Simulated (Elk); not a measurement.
# C: convergence and level of theory in optics

Settings are changed, step by step, from a base run on C.

Method: DFT, LDA, all-electron APW+lo, Dirac cores, scalar-relativistic bands, independent-particle optical response without local fields, in Elk 11.2.3 (patched build).

Most raw output is cut from this account.

## 1. The starting structure

It takes space group Fd-3m (No. 227, cubic). The conventional cell has a = 3.567 Å, b = 3.567 Å, c = 3.567 Å, α = 90.00°, β = 90.00°, γ = 90.00°. C has 4 C at 1.54 Å nearest.

## 2. Ground state

First the ground state: is it a metal or has it a gap?

This step: DFT, LDA, all-electron APW+lo, Dirac cores, scalar-relativistic bands, ground state (Elk 11.2.3 (patched build)).

The input, elk.in:

```
tasks
  0
  120

xctype
  3

nempty
  12

lorbcnd
  .true.

rgkmax
  7.0

swidth
  0.0018375

maxscl
  100

epsengy
  1e-05

sppath
  './'

avec
  0.000000000000 3.370080878874 3.370080878874
  3.370080878874 0.000000000000 3.370080878874
  3.370080878874 3.370080878874 0.000000000000

atoms
  1
  'C.in'
  2
  0.750000000000 0.750000000000 0.750000000000   0.000 0.000 0.000
  0.500000000000 0.500000000000 0.500000000000   0.000 0.000 0.000

ngridk
  15 15 15
```

The run is started by

```console
> OMP_NUM_THREADS=4 elk
```

Elapsed: 13 s, on 4 threads of Intel Xeon at 2.70GHz, shared host; peak memory 0.07 GiB; 43 s of CPU time.

This step gave:

- total energy: -75.63 Ha
- Fermi energy: 12.33 eV
- DOS at the Fermi level: 2.00e-9 states/eV/cell
- gap on the k-mesh: 4.139 eV
- direct gap on the mesh: 5.553 eV

There is a gap, 4.14 eV on this mesh (points off the mesh can give less), so no carriers' term is needed.

## 3. Independent particles

The spectrum is a sum over vertical transitions between filled and empty bands at the fixed density, so many empty bands are needed.

This step: DFT, LDA, all-electron APW+lo, Dirac cores, scalar-relativistic bands, independent-particle optical response without local fields (Elk 11.2.3 (patched build)).

Edit elk.in of step 2 so:

```diff
@@ -1,4 +1,6 @@
 tasks
-  0
-  120
+  121
+
+optcomp
+  1 1
 
@@ -17,9 +19,7 @@
 swidth
-  0.0018375
+  0.0055124
 
-maxscl
-  100
-
-epsengy
-  1e-05
+wplot
+  400 100 0
+  0.0 0.58799
```

The run is started by

```console
> OMP_NUM_THREADS=4 elk
```

Run time: 3.3 s. Hardware: 4 threads; peak memory 0.03 GiB; 13 s of CPU time.

This step gave:

| Property | Result |
| --- | --- |
| electronic dielectric constant ε∞, mean over x, y and z (by symmetry where fewer were run) | 5.902 |
| main peak of Im epsilon, first axis | 11.00 eV |

The Im ε, E ∥ x has structure finer than the step of the table below, so its rows give means over 0.5 eV, whole bins alone (the curve runs from 0 to 16.0 eV). Peaks (eV: height): 11.00: 23.4, 11.84: 20.8, 14.00: 7.99.

Values under the direct gap are tails of Lorentzian lines. The Im ε, E ∥ x by photon energy; means over each step:

| photon energy (eV) | Im ε, E ∥ x |
| --- | --- |
| 0.5 | 0.00683 |
| 1.0 | 0.0139 |
| 1.5 | 0.0216 |
| 2.0 | 0.0302 |
| 2.5 | 0.0404 |
| 3.0 | 0.0529 |
| 3.5 | 0.0694 |
| 4.0 | 0.0930 |
| 4.5 | 0.132 |
| 5.0 | 0.222 |
| 5.5 | 0.639 |
| 6.0 | 2.15 |
| 6.5 | 2.10 |
| 7.0 | 3.55 |
| 7.5 | 3.34 |
| 8.0 | 4.13 |
| 8.5 | 4.36 |
| 9.0 | 5.54 |
| 9.5 | 6.07 |
| 10.0 | 8.39 |
| 10.5 | 11.4 |
| 11.0 | 19.6 |
| 11.5 | 15.2 |
| 12.0 | 16.4 |
| 12.5 | 6.91 |
| 13.0 | 5.38 |
| 13.5 | 5.36 |
| 14.0 | 7.16 |
| 14.5 | 5.96 |
| 15.0 | 4.33 |
| 15.5 | 3.25 |

## 4. RPA with local fields

The induced potential is part of this response.

This step: DFT, LDA, all-electron APW+lo, Dirac cores, scalar-relativistic bands, RPA, optical limit (Elk 11.2.3 (patched build)).

Edit elk.in of step 3 so:

```diff
@@ -1,3 +1,9 @@
 tasks
-  121
+  320
+
+fxctype
+  1
+
+gmaxrf
+  2.0
```

The run is started by

```console
> OMP_NUM_THREADS=4 elk
```

The job ended after 1.8 min (4 threads; peak memory 0.04 GiB).

This step gave:

```
electronic dielectric constant ε∞, mean over x, y and z (by symmetry where fewer were run) : 5.750
```

The runs together. The Im ε by photon energy; read off at these points:

| photon energy (eV) | base run | RPA with local fields |
| --- | --- | --- |
| 0.00 | 0 | - |
| 0.50 | 0.00682 | 0.00651 |
| 1.00 | 0.0139 | 0.0133 |
| 1.50 | 0.0216 | 0.0206 |
| 2.00 | 0.0302 | 0.0288 |
| 2.50 | 0.0403 | 0.0384 |
| 3.00 | 0.0528 | 0.0503 |
| 3.50 | 0.0691 | 0.0658 |
| 4.00 | 0.0924 | 0.0878 |
| 4.50 | 0.130 | 0.124 |
| 5.00 | 0.212 | 0.201 |
| 5.50 | 0.696 | 0.657 |
| 6.00 | 2.66 | 2.49 |
| 6.50 | 1.79 | 1.67 |
| 7.00 | 4.18 | 3.93 |
| 7.50 | 2.92 | 2.72 |
| 8.00 | 3.73 | 3.51 |
| 8.50 | 3.82 | 3.54 |
| 9.00 | 5.80 | 5.47 |
| 9.50 | 6.29 | 5.91 |
| 10.00 | 9.39 | 8.74 |
| 10.50 | 10.8 | 10.0 |
| 11.00 | 23.4 | 22.2 |
| 11.50 | 14.0 | 13.5 |
| 11.84 | 20.8 | 20.9 |
| 12.00 | 17.4 | 18.1 |
| 12.50 | 6.42 | 6.46 |
| 13.00 | 5.31 | 5.23 |
| 13.50 | 5.27 | 5.20 |
| 14.00 | 7.99 | 8.03 |
| 14.50 | 6.04 | 6.04 |
| 15.00 | 4.20 | 4.27 |
| 15.50 | 3.38 | 3.38 |

ε∞ goes from 5.90 to 5.75 and the main peak stays at 11.0 eV, at 7.2 times the base run's time with the bands' step included (this step alone took 1.8 min, against 3.3 s).

## 5. Bootstrap kernel

A long-range kernel whose strength is iterated with ε.

This step: DFT, LDA, all-electron APW+lo, Dirac cores, scalar-relativistic bands, linear-response TDDFT with the bootstrap kernel, optical limit (Elk 11.2.3 (patched build)).

Edit elk.in of step 4 so:

```diff
@@ -4,3 +4,3 @@
 fxctype
-  1
+  210
```

The run is started by

```console
> OMP_NUM_THREADS=4 elk
```

The job ended after 1.8 min (4 threads; peak memory 0.04 GiB; 6 min of CPU time).

This step gave:

| Item | Value |
| --- | --- |
| electronic dielectric constant ε∞, mean over x, y and z (by symmetry where fewer were run) | 6.549 |
| main peak of Im epsilon, first axis | 10.85 eV |

The Im ε has structure finer than the step of the table below, so its rows give means over 0.5 eV, whole bins alone (the curve runs from 0.0400 to 16.0 eV). Peaks (eV: height): RPA with local fields 11.00: 22.2, 11.84: 20.9, 14.00: 8.03; bootstrap kernel 10.84: 24.5, 11.68: 15.9.

The runs together. Im ε against photon energy; means over each step:

| photon energy (eV) | RPA with local fields | bootstrap kernel |
| --- | --- | --- |
| 0.5 | 0.00652 | 0.00892 |
| 1.0 | 0.0133 | 0.0182 |
| 1.5 | 0.0206 | 0.0284 |
| 2.0 | 0.0289 | 0.0399 |
| 2.5 | 0.0385 | 0.0538 |
| 3.0 | 0.0505 | 0.0711 |
| 3.5 | 0.0661 | 0.0945 |
| 4.0 | 0.0884 | 0.129 |
| 4.5 | 0.125 | 0.187 |
| 5.0 | 0.210 | 0.327 |
| 5.5 | 0.602 | 0.997 |
| 6.0 | 2.02 | 3.39 |
| 6.5 | 1.96 | 3.31 |
| 7.0 | 3.32 | 5.36 |
| 7.5 | 3.12 | 5.30 |
| 8.0 | 3.89 | 6.29 |
| 8.5 | 4.06 | 6.90 |
| 9.0 | 5.22 | 8.76 |
| 9.5 | 5.69 | 9.81 |
| 10.0 | 7.83 | 14.3 |
| 10.5 | 10.7 | 19.1 |
| 11.0 | 18.7 | 18.9 |
| 11.5 | 14.8 | 13.5 |
| 12.0 | 16.8 | 9.81 |
| 12.5 | 6.99 | 4.49 |
| 13.0 | 5.32 | 4.09 |
| 13.5 | 5.30 | 4.55 |
| 14.0 | 7.19 | 5.83 |
| 14.5 | 5.98 | 4.56 |
| 15.0 | 4.39 | 3.26 |
| 15.5 | 3.26 | 2.56 |

Against “RPA with local fields”: ε∞ goes from 5.75 to 6.55 and the main peak goes from 11.0 to 10.8 eV, at about the same cost with the bands' step included (this step alone took 1.8 min, against 1.8 min).

## 6. Ground state with PBE

The potential changes, so the ground state is converged anew from the last density.

This step: DFT, PBE, all-electron APW+lo, Dirac cores, scalar-relativistic bands, ground state (Elk 11.2.3 (patched build)).

Edit elk.in of step 5 so:

```diff
@@ -1,15 +1,7 @@
 tasks
-  320
-
-fxctype
-  210
-
-gmaxrf
-  2.0
-
-optcomp
-  1 1
+  1
+  120
 
 xctype
-  3
+  20
 
@@ -25,7 +17,9 @@
 swidth
-  0.0055124
+  0.0018375
 
-wplot
-  400 100 0
-  0.0 0.58799
+maxscl
+  100
+
+epsengy
+  1e-05
```

The run is started by

```console
> OMP_NUM_THREADS=4 elk
```

The job ended after 16 s (4 threads; peak memory 0.07 GiB; 50 s of CPU time).

Read-outs, printed or worked out from the files:

```
total energy           : -76.20 Ha
Fermi energy           : 12.58 eV
gap on the k-mesh      : 4.170 eV
direct gap on the mesh : 5.601 eV
```

With PBE the gap on the mesh is 4.17 eV, against 4.14 eV in the first ground state.

## 7. Functional PBE

Another local or semilocal functional on the same cell shows how much of the result is the choice of functional.

This step: DFT, PBE, all-electron APW+lo, Dirac cores, scalar-relativistic bands, independent-particle optical response without local fields (Elk 11.2.3 (patched build)).

Edit elk.in of step 6 so:

```diff
@@ -1,4 +1,6 @@
 tasks
-  1
-  120
+  121
+
+optcomp
+  1 1
 
@@ -17,9 +19,7 @@
 swidth
-  0.0018375
+  0.0055124
 
-maxscl
-  100
-
-epsengy
-  1e-05
+wplot
+  400 100 0
+  0.0 0.58799
```

The run is started by

```console
> OMP_NUM_THREADS=4 elk
```

Wall time 3 s (4 threads); peak memory 0.03 GiB.

This step gave:

* electronic dielectric constant ε∞, mean over x, y and z (by symmetry where fewer were run): 5.872
* main peak of Im epsilon, first axis: 11.07 eV

The Im ε has structure finer than the step of the table below, so its rows give means over 0.5 eV, whole bins alone (the curve runs from 0 to 16.0 eV). Peaks (eV: height): base run 11.00: 23.4, 11.84: 20.8, 14.00: 7.99; functional PBE 11.08: 23.2, 11.92: 21.0, 14.08: 8.07.

The runs together. Table of Im ε by photon energy; means over each step:

| photon energy (eV) | base run | functional PBE |
| --- | --- | --- |
| 0.5 | 0.00683 | 0.00671 |
| 1.0 | 0.0139 | 0.0137 |
| 1.5 | 0.0216 | 0.0212 |
| 2.0 | 0.0302 | 0.0296 |
| 2.5 | 0.0404 | 0.0396 |
| 3.0 | 0.0529 | 0.0517 |
| 3.5 | 0.0694 | 0.0677 |
| 4.0 | 0.0930 | 0.0902 |
| 4.5 | 0.132 | 0.127 |
| 5.0 | 0.222 | 0.207 |
| 5.5 | 0.639 | 0.581 |
| 6.0 | 2.15 | 1.99 |
| 6.5 | 2.10 | 2.02 |
| 7.0 | 3.55 | 3.55 |
| 7.5 | 3.34 | 3.13 |
| 8.0 | 4.13 | 4.19 |
| 8.5 | 4.36 | 4.25 |
| 9.0 | 5.54 | 5.61 |
| 9.5 | 6.07 | 5.94 |
| 10.0 | 8.39 | 8.19 |
| 10.5 | 11.4 | 10.6 |
| 11.0 | 19.6 | 19.5 |
| 11.5 | 15.2 | 14.8 |
| 12.0 | 16.4 | 17.7 |
| 12.5 | 6.91 | 7.48 |
| 13.0 | 5.38 | 5.11 |
| 13.5 | 5.36 | 5.20 |
| 14.0 | 7.16 | 7.18 |
| 14.5 | 5.96 | 6.10 |
| 15.0 | 4.33 | 4.63 |
| 15.5 | 3.25 | 3.22 |

ε∞ goes from 5.90 to 5.87 and the main peak goes from 11.0 to 11.1 eV, at about the same cost with the bands' step included (this step alone took 3 s, against 3.3 s).

## 8. Ground state with TB-mBJ

This step: DFT, mBJ, all-electron APW+lo, Dirac cores, scalar-relativistic bands, ground state (Elk 11.2.3 (patched build)).

Edit elk.in of step 7 so:

```diff
@@ -1,9 +1,10 @@
 tasks
-  121
-
-optcomp
-  1 1
+  1
+  120
 
 xctype
-  20
+  100 208 12
+
+metagga
+  .true.
 
@@ -19,7 +20,9 @@
 swidth
-  0.0055124
+  0.0018375
 
-wplot
-  400 100 0
-  0.0 0.58799
+maxscl
+  100
+
+epsengy
+  1e-05
```

The run is started by

```console
> OMP_NUM_THREADS=4 elk
```

The job ended after 34 s (4 threads; peak memory 0.1 GiB; 1.8 min of CPU time).

Numbers from this step:

* Fermi energy: 12.39 eV
* gap on the k-mesh: 5.060 eV
* direct gap on the mesh: 6.729 eV

With TB-mBJ the gap on the mesh is 5.06 eV, against 4.14 eV in the first ground state.

## 9. Functional TB-mBJ

The TB-mBJ potential is a meta-GGA potential fitted to gaps; it has no energy functional, so it serves for bands and spectra only.

This step: DFT, mBJ, all-electron APW+lo, Dirac cores, scalar-relativistic bands, independent-particle optical response without local fields (Elk 11.2.3 (patched build)).

Edit elk.in of step 8 so:

```diff
@@ -1,4 +1,6 @@
 tasks
-  1
-  120
+  121
+
+optcomp
+  1 1
 
@@ -20,9 +22,7 @@
 swidth
-  0.0018375
+  0.0055124
 
-maxscl
-  100
-
-epsengy
-  1e-05
+wplot
+  400 100 0
+  0.0 0.58799
```

The run is started by

```console
> OMP_NUM_THREADS=4 elk
```

Wall time 3 s (4 threads); peak memory 0.03 GiB; 11 s of CPU time.

Read-outs, printed or worked out from the files:

```
electronic dielectric constant ε∞, mean over x, y and z (by symmetry where fewer were run) : 5.234
main peak of Im epsilon, first axis                                                        : 11.90 eV
```

TB-mBJ gaps from this build of Elk lie 0.1 to 0.25 eV off published all-electron values in test cases.

The Im ε has structure finer than the step of the table below, so its rows give means over 0.5 eV, whole bins alone (the curve runs from 0 to 16.0 eV). Peaks (eV: height): base run 11.00: 23.4, 11.84: 20.8, 14.00: 7.99; functional TB-mBJ 11.88: 21.3, 12.72: 20.3, 14.92: 8.37.

The runs together. Table of Im ε by photon energy; means over each step:

| photon energy (eV) | base run | functional TB-mBJ |
| --- | --- | --- |
| 0.5 | 0.00683 | 0.00463 |
| 1.0 | 0.0139 | 0.00938 |
| 1.5 | 0.0216 | 0.0144 |
| 2.0 | 0.0302 | 0.0199 |
| 2.5 | 0.0404 | 0.0260 |
| 3.0 | 0.0529 | 0.0331 |
| 3.5 | 0.0694 | 0.0416 |
| 4.0 | 0.0930 | 0.0521 |
| 4.5 | 0.132 | 0.0658 |
| 5.0 | 0.222 | 0.0849 |
| 5.5 | 0.639 | 0.114 |
| 6.0 | 2.15 | 0.172 |
| 6.5 | 2.10 | 0.402 |
| 7.0 | 3.55 | 1.40 |
| 7.5 | 3.34 | 1.88 |
| 8.0 | 4.13 | 3.07 |
| 8.5 | 4.36 | 3.13 |
| 9.0 | 5.54 | 3.80 |
| 9.5 | 6.07 | 4.31 |
| 10.0 | 8.39 | 5.51 |
| 10.5 | 11.4 | 5.80 |
| 11.0 | 19.6 | 8.64 |
| 11.5 | 15.2 | 12.2 |
| 12.0 | 16.4 | 17.8 |
| 12.5 | 6.91 | 16.4 |
| 13.0 | 5.38 | 13.5 |
| 13.5 | 5.36 | 5.59 |
| 14.0 | 7.16 | 4.52 |
| 14.5 | 5.96 | 5.25 |
| 15.0 | 4.33 | 7.45 |
| 15.5 | 3.25 | 5.44 |

ε∞ goes from 5.90 to 5.23 and the main peak goes from 11.0 to 11.9 eV, at 2.2 times the base run's time with the bands' step included (this step alone took 3 s, against 3.3 s).

## 10. RPA with local fields, TB-mBJ

This step: DFT, mBJ, all-electron APW+lo, Dirac cores, scalar-relativistic bands, RPA, optical limit (Elk 11.2.3 (patched build)).

Edit elk.in of step 9 so:

```diff
@@ -1,3 +1,9 @@
 tasks
-  121
+  320
+
+fxctype
+  1
+
+gmaxrf
+  2.0
```

The run is started by

```console
> OMP_NUM_THREADS=4 elk
```

The job ended after 2.9 min (4 threads; peak memory 0.06 GiB; 11 min of CPU time).

This step gave:

| Quantity | Value |
| --- | --- |
| electronic dielectric constant ε∞, mean over x, y and z (by symmetry where fewer were run) | 5.079 |

TB-mBJ gaps from this build of Elk lie 0.1 to 0.25 eV off published all-electron values in test cases.

The runs together. Im ε against photon energy; read off at these points:

| photon energy (eV) | functional TB-mBJ | RPA with local fields, TB-mBJ |
| --- | --- | --- |
| 0.00 | 0 | - |
| 0.50 | 0.00462 | 0.00439 |
| 1.00 | 0.00937 | 0.00890 |
| 1.50 | 0.0144 | 0.0137 |
| 2.00 | 0.0199 | 0.0189 |
| 2.50 | 0.0260 | 0.0247 |
| 3.00 | 0.0331 | 0.0313 |
| 3.50 | 0.0415 | 0.0393 |
| 4.00 | 0.0519 | 0.0492 |
| 4.50 | 0.0656 | 0.0620 |
| 5.00 | 0.0844 | 0.0797 |
| 5.50 | 0.114 | 0.107 |
| 6.00 | 0.168 | 0.158 |
| 6.50 | 0.355 | 0.332 |
| 7.00 | 1.17 | 1.08 |
| 7.50 | 1.51 | 1.41 |
| 8.00 | 3.27 | 3.03 |
| 8.50 | 2.74 | 2.54 |
| 9.00 | 3.49 | 3.25 |
| 9.50 | 4.34 | 4.01 |
| 10.00 | 5.47 | 5.13 |
| 10.50 | 5.57 | 5.18 |
| 11.00 | 8.91 | 8.36 |
| 11.50 | 11.2 | 10.3 |
| 11.88 | 21.3 | 20.2 |
| 11.92 | 21.2 | 20.2 |
| 12.00 | 19.2 | 18.5 |
| 12.50 | 16.8 | 15.8 |
| 12.72 | 20.3 | 19.9 |
| 12.76 | 20.2 | 20.1 |
| 13.00 | 12.6 | 12.8 |
| 13.50 | 4.90 | 4.96 |
| 14.00 | 4.45 | 4.39 |
| 14.50 | 5.00 | 4.85 |
| 14.92 | 8.37 | 8.24 |
| 15.00 | 7.97 | 7.97 |
| 15.50 | 5.34 | 5.40 |

Against “functional TB-mBJ”: ε∞ goes from 5.23 to 5.08 and the main peak stays at 11.9 eV, at 5.5 times that run's time with the bands' step included (this step alone took 2.9 min, against 3 s).

## 11. Bootstrap kernel, TB-mBJ

The bootstrap kernel takes its long-range strength from the dielectric function itself, with no typed parameter.

This step: DFT, mBJ, all-electron APW+lo, Dirac cores, scalar-relativistic bands, linear-response TDDFT with the bootstrap kernel, optical limit (Elk 11.2.3 (patched build)).

Edit elk.in of step 10 so:

```diff
@@ -4,3 +4,3 @@
 fxctype
-  1
+  210
```

The run is started by

```console
> OMP_NUM_THREADS=4 elk
```

The job ended after 3.1 min (4 threads; peak memory 0.06 GiB; 11 min of CPU time).

Numbers from this step:

- electronic dielectric constant ε∞, mean over x, y and z (by symmetry where fewer were run): 5.852
- main peak of Im epsilon, first axis: 11.66 eV

TB-mBJ gaps from this build of Elk lie 0.1 to 0.25 eV off published all-electron values in test cases.

The Im ε has structure finer than the step of the table below, so its rows give means over 0.5 eV, whole bins alone (the curve runs from 0.0400 to 16.0 eV). Peaks (eV: height): RPA with local fields, TB-mBJ 11.92: 20.2, 12.76: 20.1, 14.92: 8.24; bootstrap kernel, TB-mBJ 11.64: 23.3, 12.48: 13.8, 14.88: 6.57.

The runs together. The Im ε by photon energy; means over each step:

| photon energy (eV) | RPA with local fields, TB-mBJ | bootstrap kernel, TB-mBJ |
| --- | --- | --- |
| 0.5 | 0.00439 | 0.00623 |
| 1.0 | 0.00891 | 0.0127 |
| 1.5 | 0.0137 | 0.0195 |
| 2.0 | 0.0189 | 0.0271 |
| 2.5 | 0.0247 | 0.0356 |
| 3.0 | 0.0314 | 0.0457 |
| 3.5 | 0.0394 | 0.0580 |
| 4.0 | 0.0493 | 0.0736 |
| 4.5 | 0.0622 | 0.0945 |
| 5.0 | 0.0801 | 0.125 |
| 5.5 | 0.108 | 0.173 |
| 6.0 | 0.161 | 0.270 |
| 6.5 | 0.376 | 0.680 |
| 7.0 | 1.30 | 2.53 |
| 7.5 | 1.75 | 3.27 |
| 8.0 | 2.85 | 5.35 |
| 8.5 | 2.90 | 5.59 |
| 9.0 | 3.55 | 6.56 |
| 9.5 | 3.98 | 7.78 |
| 10.0 | 5.16 | 10.0 |
| 10.5 | 5.39 | 10.9 |
| 11.0 | 8.05 | 15.9 |
| 11.5 | 11.3 | 20.3 |
| 12.0 | 17.0 | 13.8 |
| 12.5 | 15.7 | 12.4 |
| 13.0 | 13.8 | 6.71 |
| 13.5 | 5.67 | 3.40 |
| 14.0 | 4.45 | 3.37 |
| 14.5 | 5.09 | 4.45 |
| 15.0 | 7.41 | 5.65 |
| 15.5 | 5.51 | 3.82 |

Against “RPA with local fields, TB-mBJ”: ε∞ goes from 5.08 to 5.85 and the main peak goes from 11.9 to 11.7 eV, at about the same cost with the bands' step included (this step alone took 3.1 min, against 2.9 min).

## 12. Runs side by side

Times include the step that made the bands; memory is that of the last step alone.

Times are for 4 threads of Intel Xeon at 2.70GHz, shared host. The series side by side:

| no. | run | electronic dielectric constant ε∞, mean over x, y and z (by symmetry where fewer were run) | main peak of Im epsilon, first axis (eV) | time | memory (GiB) |
| --- | --- | --- | --- | --- | --- |
| 1 | independent particles | 5.902 | 11.00 | 17 s | 0.03 |
| 2 | RPA with local fields | 5.750 | 11.00 | 2 min | 0.04 |
| 3 | bootstrap kernel | 6.549 | 10.85 | 2 min | 0.04 |
| 4 | functional PBE | 5.872 | 11.07 | 19 s | 0.03 |
| 5 | functional TB-mBJ | 5.234 | 11.90 | 37 s | 0.03 |
| 6 | RPA with local fields, TB-mBJ | 5.079 | 11.90 | 3.4 min | 0.06 |
| 7 | bootstrap kernel, TB-mBJ | 5.852 | 11.66 | 3.6 min | 0.06 |

## 13. What came out

- electronic dielectric constant ε∞, mean over x, y and z (by symmetry where fewer were run) (independent particles): 5.90
- main peak of Im epsilon, first axis: 11.0 eV

What this shows: ε∞ moves most in “RPA with local fields, TB-mBJ” (-14 %), “functional TB-mBJ” (-11 %) and “bootstrap kernel, local fields included” (+11 %). It changes by under 1 % in “bootstrap kernel, TB-mBJ, local fields included” and “functional PBE”. On the mesh the gap is 4.14 eV and the least direct gap 5.55 eV, so on this mesh the band edges lie at different points. With PBE the gap on the mesh is 4.17 eV, against 4.14 eV in the first ground state. With TB-mBJ the gap on the mesh is 5.06 eV, against 4.14 eV in the first ground state. Across the runs of step 12 the electronic dielectric constant ε∞, mean over x, y and z (by symmetry where fewer were run) runs from 5.08 (RPA with local fields, TB-mBJ) to 6.55 (bootstrap kernel), while the wall time spans a factor of 13. In the base spectrum excitons and phonon-assisted transitions are missing, and so are local fields; LDA gaps are as a rule too small, which pulls the onset down and ε∞ up. Long-range and bootstrap kernels model the attraction of electron and hole only roughly. The sum runs over mesh points, so small or evenly spaced maxima can still be ripples of the mesh.

[Machine, clock and banner lines and Python warnings are left out of the logs.]

[Logs are printed without paths, hosts, clocks, repeated set-up lines and the standing remarks that a program may print on its own settings, such as how far it seeks lower states.]

[Hosts, paths, dates, database ids (printed as entryN), source tags and the programs' standing remarks are cut or masked in the printed files.]
